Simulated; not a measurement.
## Mg_Ga (+1) in a 54-atom cell of GaN (F-43m)

How does the lattice of GaN (F-43m) respond to Mg_Ga at charge +1, and which states lie at the filling edge? The model is a cell of 54 host atoms with 1 Ga taken out and 1 Mg put in.

Program: an electronic-structure code. Level of theory: plane-wave PAW DFT, r2SCAN; relaxation and single points of a defect supercell at fixed charge in a uniform background. Results are calculated unless marked as measured.

### Step 1. The structure

The cell holds 54 atoms: 26 Ga, 27 N and 1 Mg. Its edges and angles: a = 9.542 Å, b = 9.542 Å, c = 9.542 Å, α = 60.0°, β = 60.0°, γ = 60.0°. It derives from GaN (space group F-43m). Nearest the centre at fractional (0.333, 0.667, 0.667): Mg35 at 0.00 Å, N30 at 1.95 Å, N18 at 1.95 Å, N34 at 1.95 Å, N36 at 1.95 Å, Ga33 at 3.18 Å, Ga17 at 3.18 Å, Ga29 at 3.18 Å. The cell carries charge +1.

Structure file:

```xyz
54
Lattice="0.0000 6.7473 6.7473 6.7473 0.0000 6.7473 6.7473 6.7473 0.0000" Properties=species:S:1:pos:R:3 pbc="T T T"
Ga    0.0000    0.0000    0.0000
N     1.1245    1.1245    1.1245
Ga    2.2491    2.2491    0.0000
N     3.3736    3.3736    1.1245
Ga    4.4982    4.4982    0.0000
N     5.6227    5.6227    1.1245
Ga    2.2491    0.0000    2.2491
N     3.3736    1.1245    3.3736
Ga    4.4982    2.2491    2.2491
N     5.6227    3.3736    3.3736
Ga    6.7473    4.4982    2.2491
N     7.8718    5.6227    3.3736
Ga    4.4982    0.0000    4.4982
N     5.6227    1.1245    5.6227
Ga    6.7473    2.2491    4.4982
N     7.8718    3.3736    5.6227
Ga    8.9964    4.4982    4.4982
N    10.1209    5.6227    5.6227
Ga    0.0000    2.2491    2.2491
N     1.1245    3.3736    3.3736
Ga    2.2491    4.4982    2.2491
N     3.3736    5.6227    3.3736
Ga    4.4982    6.7473    2.2491
N     5.6227    7.8718    3.3736
Ga    2.2491    2.2491    4.4982
N     3.3736    3.3736    5.6227
Ga    4.4982    4.4982    4.4982
N     5.6227    5.6227    5.6227
Ga    6.7473    6.7473    4.4982
N     7.8718    7.8718    5.6227
Ga    4.4982    2.2491    6.7473
N     5.6227    3.3736    7.8718
Ga    6.7473    4.4982    6.7473
N     7.8718    5.6227    7.8718
Mg    8.9964    6.7473    6.7473
N    10.1209    7.8718    7.8718
Ga    0.0000    4.4982    4.4982
N     1.1245    5.6227    5.6227
Ga    2.2491    6.7473    4.4982
N     3.3736    7.8718    5.6227
Ga    4.4982    8.9964    4.4982
N     5.6227   10.1209    5.6227
Ga    2.2491    4.4982    6.7473
N     3.3736    5.6227    7.8718
Ga    4.4982    6.7473    6.7473
N     5.6227    7.8718    7.8718
Ga    6.7473    8.9964    6.7473
N     7.8718   10.1209    7.8718
Ga    4.4982    4.4982    8.9964
N     5.6227    5.6227   10.1209
Ga    6.7473    6.7473    8.9964
N     7.8718    7.8718   10.1209
Ga    8.9964    8.9964    8.9964
N    10.1209   10.1209   10.1209
```

Known beforehand: the electronic dielectric constant, 6.00, and the static one, 10.56, computed on the host (DFPT, PBEsol, on the r2SCAN cell), and a cell off the functional's own equilibrium shifts the ionic part.

The cell's shortest repeat is 9.5 Å.

### Step 2. Geometry, r2SCAN

Each atom starts 0.05 Å or so off its site in a random direction: a symmetric start keeps its symmetry, and would miss off-centre moves and Jahn–Teller distortions. Forces are taken on a 2×2×2 shifted mesh. The cell holds 1 electron fewer than the neutral one, with a uniform background that keeps it neutral on the whole.

A first try with fixed occupations did not converge (99 cycles in all, 7.3 min). This run has a Fermi–Dirac width of 0.01 eV.

Input file qp1.relax_smeared/input.yaml:

```yaml
crystal:
  lattice:
    - [0.0, 6.74729083, 6.74729083]
    - [6.74729083, 0.0, 6.74729083]
    - [6.74729083, 6.74729083, 0.0]
  atoms:
    - { symbol: Ga, position: [0.0, 0.0, 0.0] }
    - { symbol: "N", position: [0.08333333, 0.08333333, 0.08333333] }
    - { symbol: Ga, position: [0.0, 0.0, 0.33333333] }
    - { symbol: "N", position: [0.08333333, 0.08333333, 0.41666667] }
    - { symbol: Ga, position: [0.0, 0.0, 0.66666667] }
    - { symbol: "N", position: [0.08333333, 0.08333333, 0.75] }
    - { symbol: Ga, position: [0.0, 0.33333333, 0.0] }
    - { symbol: "N", position: [0.08333333, 0.41666667, 0.08333333] }
    - { symbol: Ga, position: [0.0, 0.33333333, 0.33333333] }
    - { symbol: "N", position: [0.08333333, 0.41666667, 0.41666667] }
    - { symbol: Ga, position: [0.0, 0.33333333, 0.66666667] }
    - { symbol: "N", position: [0.08333333, 0.41666667, 0.75] }
    - { symbol: Ga, position: [0.0, 0.66666667, 0.0] }
    - { symbol: "N", position: [0.08333333, 0.75, 0.08333333] }
    - { symbol: Ga, position: [0.0, 0.66666667, 0.33333333] }
    - { symbol: "N", position: [0.08333333, 0.75, 0.41666667] }
    - { symbol: Ga, position: [0.0, 0.66666667, 0.66666667] }
    - { symbol: "N", position: [0.08333333, 0.75, 0.75] }
    - { symbol: Ga, position: [0.33333333, 0.0, 0.0] }
    - { symbol: "N", position: [0.41666667, 0.08333333, 0.08333333] }
    - { symbol: Ga, position: [0.33333333, 0.0, 0.33333333] }
    - { symbol: "N", position: [0.41666667, 0.08333333, 0.41666667] }
    - { symbol: Ga, position: [0.33333333, 0.0, 0.66666667] }
    - { symbol: "N", position: [0.41666667, 0.08333333, 0.75] }
    - { symbol: Ga, position: [0.33333333, 0.33333333, 0.0] }
    - { symbol: "N", position: [0.41666667, 0.41666667, 0.08333333] }
    - { symbol: Ga, position: [0.33333333, 0.33333333, 0.33333333] }
    - { symbol: "N", position: [0.41666667, 0.41666667, 0.41666667] }
    - { symbol: Ga, position: [0.33333333, 0.33333333, 0.66666667] }
    - { symbol: "N", position: [0.41666667, 0.41666667, 0.75] }
    - { symbol: Ga, position: [0.33333333, 0.66666667, 0.0] }
    - { symbol: "N", position: [0.41666667, 0.75, 0.08333333] }
    - { symbol: Ga, position: [0.33333333, 0.66666667, 0.33333333] }
    - { symbol: "N", position: [0.41666667, 0.75, 0.41666667] }
    - { symbol: Mg, position: [0.33333333, 0.66666667, 0.66666667] }
    - { symbol: "N", position: [0.41666667, 0.75, 0.75] }
    - { symbol: Ga, position: [0.66666667, 0.0, 0.0] }
    - { symbol: "N", position: [0.75, 0.08333333, 0.08333333] }
    - { symbol: Ga, position: [0.66666667, 0.0, 0.33333333] }
    - { symbol: "N", position: [0.75, 0.08333333, 0.41666667] }
    - { symbol: Ga, position: [0.66666667, 0.0, 0.66666667] }
    - { symbol: "N", position: [0.75, 0.08333333, 0.75] }
    - { symbol: Ga, position: [0.66666667, 0.33333333, 0.0] }
    - { symbol: "N", position: [0.75, 0.41666667, 0.08333333] }
    - { symbol: Ga, position: [0.66666667, 0.33333333, 0.33333333] }
    - { symbol: "N", position: [0.75, 0.41666667, 0.41666667] }
    - { symbol: Ga, position: [0.66666667, 0.33333333, 0.66666667] }
    - { symbol: "N", position: [0.75, 0.41666667, 0.75] }
    - { symbol: Ga, position: [0.66666667, 0.66666667, 0.0] }
    - { symbol: "N", position: [0.75, 0.75, 0.08333333] }
    - { symbol: Ga, position: [0.66666667, 0.66666667, 0.33333333] }
    - { symbol: "N", position: [0.75, 0.75, 0.41666667] }
    - { symbol: Ga, position: [0.66666667, 0.66666667, 0.66666667] }
    - { symbol: "N", position: [0.75, 0.75, 0.75] }
  host:
    repeats: [3, 3, 3]
    atoms:
      - { symbol: Ga, position: [0.0, 0.0, 0.0] }
      - { symbol: "N", position: [0.25, 0.25, 0.25] }
total_charge: 1
basis:
  ecutwfc: 500
  xc_grid: 2
hamiltonian:
  xc: r2scan
  pseudopotentials: { kind: paw, paw: { folder: soft_1 } }
kpoints:
  mp_grid: { grid: [2, 2, 2], shift: [0.5, 0.5, 0.5] }
scf:
  occupations: { method: fermi_dirac, width: 0.01 }
  max_iter: 80
output:
  forces: true
  charged_corrections:
    epsilon: 6.0
    static_epsilon: 10.56
    defect_position: [0.333333, 0.666667, 0.666667]
relax:
  f_tol: 0.02
  max_steps: 80
  random_displacement: { amplitude: 0.05, seed: 9602 }
checkpoint:
  write: "../qp1.relax_smeared.run"
  compress: false
  write_wavefunctions: true
  write_every: 100000
```

On the command line:

```sh
$ dft run input.yaml --threads 4 --pin off --max-ram 15073MiB --backend cpu --events-out ev --progress --plain --runs-dir out
```

Numbers of over 12 decimals in the logs are rounded to 6 here.

What it wrote:

```text
[... repeated set-up lines and file paths are left out, and long positions are rounded to six places ...]
Engine: dft, aarch64-unknown-linux-gnu
Pseudopotentials: kind: paw
Pseudopotential: Ga, paw, valence charge 13, recommended cutoff 500 eV (meta_gga), soft_1/Ga.paw
Pseudopotential: N, paw, valence charge 5, recommended cutoff 500 eV (meta_gga), soft_1/N.paw
Pseudopotential: Mg, paw, valence charge 10, recommended cutoff 500 eV (meta_gga), soft_1/Mg.paw
Functional definition: r2SCAN
  parameter k0 = 0.174
  parameter k1 = 0.065
  parameter a1 = 4.9479
  exchange = r2scan_x(k0 = k0, k1 = k1, a1 = a1)
  correlation = r2scan_c
Crystal: 54 atoms, lattice volume = 614.353 Å³
Basis set: ecut = 500 eV, 15593 PW (Γ), exchange–correlation on 144×144×144 points (8 copies of the dense FFT grid, shifted against one another)
Bands: 295, of which v1, the nominal top of the filled ones, is band 241 counted from 1 (240 counted from 0)
Symmetry: 1 space group operations
k-points: 4 of 8 (time reversal used)
Non-local potential: Ga, projectors of the file, l = 0: 2, l = 1: 2, l = 2: 3, l = 3: 1
Non-local potential: N, projectors of the file, l = 0: 2, l = 1: 2, l = 2: 1
Non-local potential: Mg, projectors of the file, l = 0: 3, l = 1: 2, l = 2: 1
PAW form: soft (Blöchl's): semilocal exchange-correlation on the pseudo side does not see the compensation charge
PAW frozen core: Ga, regenerated for the run's functional (the file was generated under x = pbe(κ = 0.804, μ = 0.219515), c = pbe(β = 0.066725))
PAW frozen core: N, regenerated for the run's functional (the file was generated under x = pbe(κ = 0.804, μ = 0.219515), c = pbe(β = 0.066725))
PAW frozen core: Mg, regenerated for the run's functional (the file was generated under x = pbe(κ = 0.804, μ = 0.219515), c = pbe(β = 0.066725))
PAW one-centre angular grid: Ga, 590 points (default); XC on 160 Gauss nodes
PAW one-centre angular grid: N, 302 points (default); XC on 160 Gauss nodes
PAW one-centre angular grid: Mg, 302 points (default); XC on 224 Gauss nodes
Initial density: superposition of atomic densities (chi_scale 0.1, normalization cell, long waves kept (reshape's long-wave potential 0.07 eV rms))
Initial wavefunctions: pseudopotential atomic-orbital guess
Functional: x = r2scan, c = r2scan; τ floored in thin density (d = 2e-4 eV/Å³)
SCF iter   1: F=—  HF=-110919.442744 eV  |F-HF|=—  |Δ(HF+E_count)|=         —  Δρ=1.20e-1  dr2=6.94e1  dr2_τ=7.32e0  ethr=3.10e-3  ⟨swp⟩=5.0  Hψ=3689  notcnv=0  defer=27
preconditioner: auto → Kerker (q_TF=auto, 2.620 Å⁻¹)  [metal: Δε(μ)=0.016 eV  Ē_g=17.840 eV  σ=0.010 eV  W_gap=0.35  n_scr=168 (ndim 8)  ℏωp=32.6 eV  f_vac=0.000  D(μ)=28.62/eV (n_scr^D=258)]
SCF iter   2: F=—  HF=-110905.085891 eV  |F-HF|=—  |Δ(HF+E_count)|=    1.44e1  Δρ=5.84e-2  dr2=1.54e1  dr2_τ=6.78e-1  ethr=3.10e-3  ⟨swp⟩=2.2  Hψ=2331  notcnv=0  defer=195
SCF iter   3: F=—  HF=-110904.763356 eV  |F-HF|=—  |Δ(HF+E_count)|=   3.23e-1  Δρ=1.84e-2  dr2=2.37e0  dr2_τ=1.13e-1  ethr=3.10e-3  ⟨swp⟩=2.2  Hψ=1306  notcnv=0  defer=195
SCF iter   4: F=—  HF=-110904.764307 eV  |F-HF|=—  |Δ(HF+E_count)|=   9.51e-4  Δρ=8.40e-3  dr2=4.86e-1  dr2_τ=3.60e-2  ethr=4.91e-4  ⟨swp⟩=2.5  Hψ=1860  notcnv=0  defer=195
SCF iter   5: F=—  HF=-110904.778402 eV  |F-HF|=—  |Δ(HF+E_count)|=   1.41e-2  Δρ=4.01e-3  dr2=1.68e-1  dr2_τ=1.10e-2  ethr=1.01e-4  ⟨swp⟩=2.8  Hψ=2168  notcnv=0  defer=193
SCF iter   6: F=—  HF=-110904.776529 eV  |F-HF|=—  |Δ(HF+E_count)|=   1.87e-3  Δρ=1.96e-3  dr2=3.81e-2  dr2_τ=2.47e-3  ethr=3.48e-5  ⟨swp⟩=2.5  Hψ=1860  notcnv=0  defer=193
SCF iter   7: F=—  HF=-110904.771383 eV  |F-HF|=—  |Δ(HF+E_count)|=   5.15e-3  Δρ=6.46e-4  dr2=1.27e-2  dr2_τ=3.69e-4  ethr=7.89e-6  ⟨swp⟩=2.5  Hψ=1868  notcnv=0  defer=193
SCF iter   8: F=—  HF=-110904.770347 eV  |F-HF|=—  |Δ(HF+E_count)|=   1.04e-3  Δρ=4.23e-4  dr2=3.15e-3  dr2_τ=9.43e-5  ethr=2.64e-6  ⟨swp⟩=2.0  Hψ=1974  notcnv=0  defer=193
SCF iter   9: F=—  HF=-110904.769573 eV  |F-HF|=—  |Δ(HF+E_count)|=   7.74e-4  Δρ=1.90e-4  dr2=7.97e-4  dr2_τ=2.35e-5  ethr=6.54e-7  ⟨swp⟩=2.0  Hψ=2149  notcnv=0  defer=193
SCF iter  10: F=—  HF=-110904.769495 eV  |F-HF|=—  |Δ(HF+E_count)|=   7.77e-5  Δρ=8.77e-5  dr2=1.05e-4  dr2_τ=3.03e-6  ethr=1.65e-7  ⟨swp⟩=2.0  Hψ=1948  notcnv=0  defer=193
SCF iter  11: F=—  HF=-110904.769504 eV  |F-HF|=—  |Δ(HF+E_count)|=   8.42e-6  Δρ=5.09e-5  dr2=1.99e-5  dr2_τ=1.74e-6  ethr=2.18e-8  ⟨swp⟩=2.0  Hψ=1952  notcnv=0  defer=193
SCF iter  12: F=-110904.769497 eV  HF=-110904.769501 eV  |F-HF|=4.20e-6  |Δ(HF+E_count)|=   2.55e-6  Δρ=2.16e-5  dr2=5.57e-6  dr2_τ=2.93e-7  ethr=2.07e-9  ⟨swp⟩=4.0  Hψ=3734  notcnv=0
SCF 1 converged in 12 iterations: F = -110904.769497 eV  dr2 = 5.57e-6
  greatest PAW one-centre occupation: 1.000 electrons in one spin orbital (limit 2), on the Mg atom at site 34 (counted from 0), in its partial waves of l = 0
relax step   1: F+E_penalty+E_count = -110904.76949678 eV  Δ(F+E_penalty+E_count) = +0.000e0 eV  max|allowed force component| = 1.625e0 eV/Å  Δτ_max = 0.0000 Å  (12 SCF iters, dr2 threshold 1.00e-5 eV, accepted)
[... the SCF cycles and remarks between the steps are left out from here to the last step ...]
relax step   2: F+E_penalty+E_count = -110905.79352116 eV  Δ(F+E_penalty+E_count) = -1.024e0 eV  max|allowed force component| = 8.757e-1 eV/Å  Δτ_max = 0.0649 Å  (8 SCF iters, dr2 threshold 1.00e-4 eV, accepted)
relax step   3: F+E_penalty+E_count = -110906.12801113 eV  Δ(F+E_penalty+E_count) = -3.345e-1 eV  max|allowed force component| = 7.834e-2 eV/Å  Δτ_max = 0.0571 Å  (7 SCF iters, dr2 threshold 4.79e-5 eV, accepted)
SCF iter   1: F=—  HF=-110906.129147 eV  |F-HF|=—  |Δ(HF+E_count)|=         —  Δρ=7.81e-4  dr2=3.44e-3  dr2_τ=2.46e-3  ethr=4.38e-6  ⟨swp⟩=6.0  Hψ=3282  notcnv=0  defer=189
SCF iter   2: F=—  HF=-110906.129716 eV  |F-HF|=—  |Δ(HF+E_count)|=   5.68e-4  Δρ=5.15e-4  dr2=1.97e-3  dr2_τ=2.36e-4  ethr=7.14e-7  ⟨swp⟩=2.0  Hψ=2243  notcnv=0  defer=189
SCF iter   3: F=—  HF=-110906.129531 eV  |F-HF|=—  |Δ(HF+E_count)|=   1.85e-4  Δρ=2.48e-4  dr2=1.72e-4  dr2_τ=1.13e-5  ethr=4.09e-7  ⟨swp⟩=2.0  Hψ=1849  notcnv=0  defer=189
SCF iter   4: F=—  HF=-110906.129546 eV  |F-HF|=—  |Δ(HF+E_count)|=   1.48e-5  Δρ=5.99e-5  dr2=2.38e-5  dr2_τ=2.11e-6  ethr=3.56e-8  ⟨swp⟩=2.0  Hψ=1957  notcnv=0  defer=189
SCF iter   5: F=—  HF=-110906.129502 eV  |F-HF|=—  |Δ(HF+E_count)|=   4.36e-5  Δρ=4.00e-5  dr2=1.51e-5  dr2_τ=1.44e-6  ethr=4.95e-9  ⟨swp⟩=2.0  Hψ=1957  notcnv=0  defer=189
SCF iter   6: F=—  HF=-110906.129501 eV  |F-HF|=—  |Δ(HF+E_count)|=   6.95e-7  Δρ=1.29e-5  dr2=9.74e-7  dr2_τ=1.13e-7  ethr=3.13e-9  ⟨swp⟩=2.0  Hψ=1843  notcnv=0  defer=189
SCF iter   7: F=—  HF=-110906.129501 eV  |F-HF|=—  |Δ(HF+E_count)|=   5.63e-8  Δρ=4.91e-6  dr2=1.66e-7  dr2_τ=1.56e-8  ethr=2.02e-10  ⟨swp⟩=2.0  Hψ=1849  notcnv=0  defer=189
SCF iter   8: F=-110906.129501 eV  HF=-110906.129501 eV  |F-HF|=4.19e-9  |Δ(HF+E_count)|=   1.77e-8  Δρ=1.67e-6  dr2=1.96e-8  dr2_τ=1.70e-9  ethr=2.07e-11  ⟨swp⟩=3.0  Hψ=3128  notcnv=0
SCF 4 converged in 8 iterations: F = -110906.129501 eV  dr2 = 1.96e-8
relax step   4: F+E_penalty+E_count = -110906.12950125 eV  Δ(F+E_penalty+E_count) = -1.490e-3 eV  max|allowed force component| = 1.777e-2 eV/Å  Δτ_max = 0.0061 Å  (8 SCF iters, accepted)
NSCF: frozen V_eff on 4 k-points
the band table was solved once a step of the walk had ended and its energy, with any forces and stress, was formed, with the checks that follow a solve (4241 applications of the Hamiltonian). They found nothing against the state; [...]
iter 1 solved again at ethr=4.04e-12 eV; its pass at ethr=3.10e-3 eV (dr2=1.95e-8 eV) is discarded
SCF iter   1: F=—  HF=-110906.129501 eV  |F-HF|=—  |Δ(HF+E_count)|=         —  Δρ=1.66e-6  dr2=1.96e-8  dr2_τ=1.70e-9  ethr=4.04e-12  ⟨swp⟩=2.0  Hψ=4197  notcnv=0
SCF iter   2: F=-110906.129501 eV  HF=-110906.129501 eV  |F-HF|=4.37e-10  |Δ(HF+E_count)|=   8.67e-9  Δρ=1.19e-6  dr2=1.06e-8  dr2_τ=8.82e-10  ethr=4.04e-12  ⟨swp⟩=3.0  Hψ=3096  notcnv=0
SCF 5 converged in 2 iterations: F = -110906.129501 eV  dr2 = 1.06e-8
NSCF: frozen V_eff on 4 k-points
the band table was solved once a step of the walk had ended and its energy, with any forces and stress, was formed, with the checks that follow a solve (3565 applications of the Hamiltonian). They found nothing against the state; [...]
SCF converged after 2 iterations
Free energy (F): -110906.129501 eV
Harris-Foulkes:  -110906.129501 eV  (|F-HF|=4.37e-10)
Internal energy: -110906.119916 eV  (E = F + TS)
E sigma→0 (E₀):  -110906.124708 eV
Entropy (-TS):   -0.009586 eV (-0.178 meV/atom)
Fermi energy:    9.094097 eV
--- Per-component energies (eV) ---
  E_band       = -756.090759
  E_kinetic    = 6435.414787
  E_local      = -38620.816100  (includes V_loc(G=0)·N_el)
  E_nonlocal   = -1149.988028
  E_hartree    = 23972.521207
  E_xc         = -3086.107531
  E_vxc        = -3746.301436  (∫ρ·V_xc dr)
  E_paw        = -56104.939387  (= ΣΔE_a)
  E_vpaw       = -11824.781117  (= ΣTr[D̂ρ^β])
  E_aug_tail   = 0.000457  (compensation charges beyond the density's cutoff)
  E_vtau       = 205.337862  (kinetic-family band-sum trace: ∫τ·v_τ [+ j·A + Jᵃ·Aᵃ] dr)
  E_ewald      = -42334.401164
  E_core_change = -17.804157  (= ΣΔE_core)
  E_smearing   = -0.009586  (= −TS)
  E_closure    = 0.000000  (closes the sum)
  E_deformation_potential = 17.990634  (in the stress; not in F)
  Σ components = -110906.129501   (vs F -110906.129501, Δ=0.00e0)
--- Forces (eV/Å), atoms counted from 1 ---
  atom   1  Ga    -0.00346427     0.00307343    -0.00100983
  atom   2  N     -0.00257588    -0.00265042     0.00326315
  [... 14 atoms left out ...]
  atom  17  Ga     0.00439989     0.00189028    -0.00272163
  atom  18  N      0.00010591    -0.00679189    -0.00758980
  [... 6 atoms left out ...]
  atom  25  Ga     0.00789515    -0.00704738     0.00254034
  [... 3 atoms left out ...]
  atom  29  Ga     0.00878539    -0.00027938     0.00076501
  atom  30  N     -0.00307923     0.00016118    -0.00903696
  [... 2 atoms left out ...]
  atom  33  Ga    -0.00023617     0.00600017     0.00008473
  atom  34  N      0.00348473    -0.00246988    -0.00666390
  atom  35  Mg    -0.00552012     0.01769991     0.01631971
  atom  36  N     -0.00432072    -0.01156951    -0.01160866
  [... 10 atoms left out ...]
  atom  47  Ga     0.00280405     0.00273997     0.00857190
  [... 7 atoms left out ...]
  max |Σ_I F_I| component: 9.35e-3 eV/Å
--- Charged-cell corrections in eV (Makov–Payne, q = +1.000 e, ε = 10.560) ---
  F (periodic)     = -110906.129501  (uncorrected; the corrections below are reported, never added to it)
  E_corr1          = +0.231646  (monopole, q²α_M/2εL)
  F Makov-Payne    = -110905.897855  (F + E_corr1; no measured alignment; for a localised charge, not one spread in a band: unchecked)
  no potential alignment in this run, which stands beside a crystal: run the host's input off dft write-host-input, and read the two finished runs by dft place-levels (neither reads a slab, a wire or a sheet, whose cell leaves a vacuum)
--- Band table (eV) ---
  k-point 0: bands = ["-66.1058", "-31.2298", "-31.2291", "-31.2137", [... 287 left out ...] "18.5800", "18.8176", "18.9410", "19.6949"]
  k-point 1: bands = ["-66.1058", "-31.2298", "-31.2291", "-31.2137", [... 287 left out ...] "18.4100", "18.4231", "19.0644", "19.2617"]
  [... further k-points left out ...]
--- Relaxed structure (4 steps of the walk, 4 accepted, 0 SCFs on fresh bases) ---
  F+E_penalty+E_count = -110906.12950125 eV   max|allowed force component| = 1.777e-2 eV/Å
  atoms:
    - { symbol: Ga, position: [-0.001193, 0.000254, 0.001012] }
    - { symbol: N, position: [0.081802, 0.083580, 0.084432] }
    [... 14 atoms left out ...]
    - { symbol: Ga, position: [-0.002082, 0.667611, 0.668420] }
    - { symbol: N, position: [0.069684, 0.754046, 0.754855] }
    [... 6 atoms left out ...]
    - { symbol: Ga, position: [0.332253, 0.333905, 0.000567] }
    [... 3 atoms left out ...]
    - { symbol: Ga, position: [0.332369, 0.333194, 0.668365] }
    - { symbol: N, position: [0.418647, 0.405218, 0.754727] }
    [... 2 atoms left out ...]
    - { symbol: Ga, position: [0.332289, 0.667596, 0.334009] }
    - { symbol: N, position: [0.418695, 0.753972, 0.405855] }
    - { symbol: Mg, position: [0.331494, 0.667279, 0.667945] }
    - { symbol: N, position: [0.417964, 0.753236, 0.753963] }
    [... 10 atoms left out ...]
    - { symbol: Ga, position: [0.664411, 0.333983, 0.668268] }
    [... 7 atoms left out ...]
```

The job ended after 5.3 min (4 threads of Arm Neoverse V1, shared host; peak memory 5.2 GiB; 21 min of CPU time).

Step by step:

```tsv
step	energy less that of the first step (eV)	largest force component (eV/Å)
1	0.0000	1.6246
2	-1.0240	0.8757
3	-1.3585	0.0783
4	-1.3600	0.0178
```

The atoms that moved most (Å, from the sites as typed, ahead of the random displacement, the mean shift of all atoms taken out):

```tsv
atom	dx	dy	dz	length
N18	0.050	-0.056	-0.056	0.094
N34	-0.056	-0.056	0.049	0.093
N30	-0.055	0.049	-0.055	0.092
N36	0.039	0.039	0.039	0.068
Ga31	-0.004	-0.004	0.015	0.016
Ga53	0.015	-0.004	-0.004	0.016
Ga23	-0.004	0.015	-0.003	0.016
Ga17	0.008	0.001	0.001	0.009
```

The largest force component ends at 0.0178 eV/Å, within the tolerance of 0.02 eV/Å. The energy fell by 1.36 eV, counted from the randomly displaced start.

Neighbours of Mg35 at the end:

```tsv
atom	distance (Å)
N36	2.014
N18	2.040
N30	2.042
N34	2.042
Ga23	3.173
Ga31	3.173
Ga5	3.175
Ga53	3.175
Ga13	3.176
Ga21	3.176
Ga25	3.178
Ga51	3.178
Ga47	3.179
Ga17	3.179
Ga33	3.181
Ga29	3.182
```

(Part 1 of 2 ends here.)

[Logs are printed without paths, hosts, clocks, repeated set-up lines and the standing remarks that a program may print on its own settings, such as how far it seeks lower states.]

[Hosts, paths, dates, database ids (printed as entryN), source tags and the programs' standing remarks are cut or masked in the printed files.]

[A defect's name tells the site on which it was built; relaxed atoms can leave that site.]

[For some hosts the program warned that the k-mesh of the response run may be too coarse for force constants and the static dielectric constant; such warnings are not shown here.]
